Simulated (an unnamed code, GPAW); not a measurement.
# Cost against accuracy in the optics of SrCoS3 (model structure), part 2 of 2

Settings are changed, step by step, from a base run on SrCoS3 (model structure). The cell was made here by substitution or stacking, whether or not such a phase is known. It was built so: All O replaced by S in the Pm-3m structure of SrCoO3. The cell is first relaxed with the unnamed code.

GPAW 26.7.0; DFT, LDA, plane-wave PAW (GPAW data sets), scalar-relativistic, RPA, optical limit.

So far. Step 3 (Ground state): There are states at the Fermi level within the smearing, so the occupations stay smeared and the carriers get a Drude term. Step 6 (Broadening, 0.3 eV): The most distinct maxima of the Im ε (base run) lie at 5.42 and 9.09 eV, the highest at 5.42 eV. 

## Step 8: Coarser mesh, 4×4×4

The spectrum is a sum over the zone, so the mesh is the first thing to converge.

This step: DFT, LDA, plane-wave PAW (GPAW data sets), scalar-relativistic, bands at fixed density (GPAW 26.7.0).

Input file nscf.py:

```python
from ase.dft.bandgap import bandgap
from gpaw import GPAW, FermiDirac

calc = GPAW('gs.gpw').fixed_density(kpts={'size': (4, 4, 4), 'gamma': True}, nbands=56, convergence={'bands': 50},
                                    occupations=FermiDirac(0.05), txt='nscf.txt')
print('gap (eV)', bandgap(calc, output=None)[0])
print('direct gap (eV)', bandgap(calc, direct=True, output=None)[0])
print('top band over the Fermi level (eV)', min(calc.get_eigenvalues(kpt=k)[49] for k in range(len(calc.get_ibz_k_points()))) - calc.get_fermi_level())
calc.write('full.gpw', mode='all')
```

On the command line:

```bash
OMP_NUM_THREADS=1 python nscf.py
```

Numbers of over 12 decimals in the logs are rounded to 6 here.

The program printed:

```text
Diagonalizing LCAO Hamiltonian
Converting LCAO to pw mode
convergence criteria:
- Maximum integral of absolute [eigenst]ate change: 4e-08 eV^2 / valence electron
maximum number of iterations: 150

SCF iterations
|iter     |      energy | eigst |  dens |  magmom |
|iter:   1||             | +3.30 |       |  +1.6357|
|iter:   2||             | +2.14 |       |  +1.6357|
|iter:   3||             | +1.21 |       |  +1.6357|
[...]
|iter:  18||             | -7.14 |       |  +1.6357|
|iter:  19||             | -7.32 |       |  +1.6357|
|iter:  20||             | -7.53c|       |  +1.6357|
SCF steps: 20
  __  _  _
 | _ |_)|_||  |
 |__||  | ||/\| - 26.7.0

Versions:
  Python: 3.12.14
  ASE:    3.29.0
  Numpy:  2.5.5
  Scipy:  1.18.1
  Libxc:  7.0.0

Input parameters:
  mode=PW(ecut=450.000000),
  convergence={'bands': 50},
  gpts=array([24, 24, 24]),
  kpts=MonkhorstPack(size=(4, 4, 4), gamma=True),
  maxiter=150,
  nbands=56,
  occupations=Occupations(name='fermi-dirac', width=0.05, fixmagmom=False),
  parallel={},
  xc=XC(name='LDA')

--- standard output ---
gap (eV) 0.0
direct gap (eV) 0.0
top band over the Fermi level (eV) 19.356952
```

## Step 9: Dielectric function on the coarser mesh, 4×4×4

This step: DFT, LDA, plane-wave PAW (GPAW data sets), scalar-relativistic, RPA, optical limit (GPAW 26.7.0).

Input file df.py:

```python
from gpaw.response.df import DielectricFunction

df = DielectricFunction('full.gpw', frequencies={'type': 'nonlinear', 'domega0': 0.03, 'omega2': 8},
                        ecut=80,
                        eta=0.15,
                        nbands=50,
                        rate=0.03,
                        txt='df.txt')
for direction in ['x']:
    df.get_dielectric_function(xc='RPA', direction=direction, filename=f'df_{direction}.csv')
```

On the command line:

```bash
OMP_NUM_THREADS=1 python df.py
```

The program printed:

```text
Using integrator: PointIntegrator
NonLinearFrequencyDescriptor(from 0.000 to 55.685 eV, 479 points)
Nonperiodic BCs:  [False False False]
Using integrator: PointIntegrator
NonLinearFrequencyDescriptor(from 0.000 to 55.685 eV, 479 points)
Nonperiodic BCs:  [False False False]
Using integrator: PointIntegrator

Calculating chi0 body with:
    Ground state adapter containing:
    Number of spins: 2
    Number of kpoints: 64
    Number of irreducible kpoints: 10
    Number of completely occupied states: 13
    Number of partially occupied states: 21

[...]
Integral kind: spectral function wings

Calculating drude chi0 with:
    Number of frequency points:479
    Plasma frequency decay rate: 0.03 eV

    Ground state adapter containing:
    Number of spins: 2
    Number of kpoints: 64
    Number of irreducible kpoints: 10
    Number of completely occupied states: 13
    Number of partially occupied states: 21

Symmetries of q_c:
    Direct symmetries (Uq -> q): 48
    Indirect symmetries (TUq -> q): 0
In total 48 allowed symmetries.

10 groups of equivalent kpoints. 84.375% reduction.

Integral kind: intraband
Plasma frequency:
[[0.87-0.j 0.  +0.j 0.  +0.j]
 [0.  +0.j 0.87-0.j 0.  +0.j]
 [0.  +0.j 0.  +0.j 0.87-0.j]]
```

The sum runs over mesh points 0.35 Å⁻¹ apart with no interpolation, so peaks are partly noise of the mesh, and the Drude plasma energy, a sum over the Fermi surface, isn't converged.

The Im ε has structure finer than the step of the table below, so its rows give means over 0.5 eV, whole bins alone (the curve runs from 0.305 to 19.3 eV). Peaks (eV: height): base run 5.42: 6.32, 9.09: 4.58; dielectric function on the coarser mesh, 4×4×4 2.17: 6.43, 5.17: 6.52, 5.61: 6.14, 6.49: 5.51, 8.45: 4.31.

The runs together. The Im ε by photon energy; means over each step:

| photon energy (eV) | base run | dielectric function on the coarser mesh, 4×4×4 |
| --- | --- | --- |
| 1.0 | 25.4 | 21.6 |
| 1.5 | 10.4 | 8.54 |
| 2.0 | 6.42 | 5.58 |
| 2.5 | 4.58 | 5.70 |
| 3.0 | 3.30 | 2.94 |
| 3.5 | 2.69 | 2.21 |
| 4.0 | 2.68 | 1.92 |
| 4.5 | 3.75 | 3.32 |
| 5.0 | 5.26 | 5.40 |
| 5.5 | 6.00 | 5.80 |
| 6.0 | 4.49 | 4.15 |
| 6.5 | 3.99 | 4.79 |
| 7.0 | 3.29 | 3.03 |
| 7.5 | 3.22 | 2.85 |
| 8.0 | 3.00 | 3.36 |
| 8.5 | 3.38 | 4.07 |
| 9.0 | 4.26 | 4.05 |
| 9.5 | 4.04 | 3.80 |
| 10.0 | 3.81 | 3.50 |
| 10.5 | 3.28 | 3.93 |
| 11.0 | 2.82 | 3.42 |
| 11.5 | 2.54 | 2.24 |
| 12.0 | 2.14 | 2.14 |
| 12.5 | 1.73 | 1.70 |
| 13.0 | 1.43 | 1.41 |
| 13.5 | 1.26 | 1.28 |
| 14.0 | 1.13 | 1.10 |
| 14.5 | 1.08 | 1.07 |
| 15.0 | 1.08 | 1.05 |
| 15.5 | 1.10 | 1.25 |
| 16.0 | 1.09 | 1.04 |
| 16.5 | 1.11 | 1.13 |
| 17.0 | 0.998 | 0.992 |
| 17.5 | 0.985 | 1.09 |
| 18.0 | 0.958 | 1.05 |
| 18.5 | 0.872 | 0.859 |
| 19.0 | 0.785 | 0.669 |

## Step 10: Outcome

The carriers' damping of 0.03 eV is typed, not computed; it shapes the response at the lowest energies. The magnetic state comes from one start and need not be the lowest. The curves end at 19 eV, about where the summed bands run out. In this version of GPAW the matrix elements of the optical limit are incomplete, which can lower ε − 1 by up to a tenth where first-row anions or d states rule, and shift it by more in d metals. GPAW's carrier term has the form −ωp²/(ω + i·rate)², which damps like twice the rate and fails at low energy, so the curves leave the lowest energies out. In the base run the sum runs over mesh points 0.18 Å⁻¹ apart with no interpolation, so peaks are partly noise of the mesh, and the Drude plasma energy, a sum over the Fermi surface, isn't converged.

[Machine, clock and banner lines and Python warnings are left out of the logs.]

[Logs are printed without paths, hosts, clocks, repeated set-up lines and the standing remarks that a program may print on its own settings, such as how far it seeks lower states.]

[Hosts, paths, dates, database ids (printed as entryN), source tags and the programs' standing remarks are cut or masked in the printed files.]
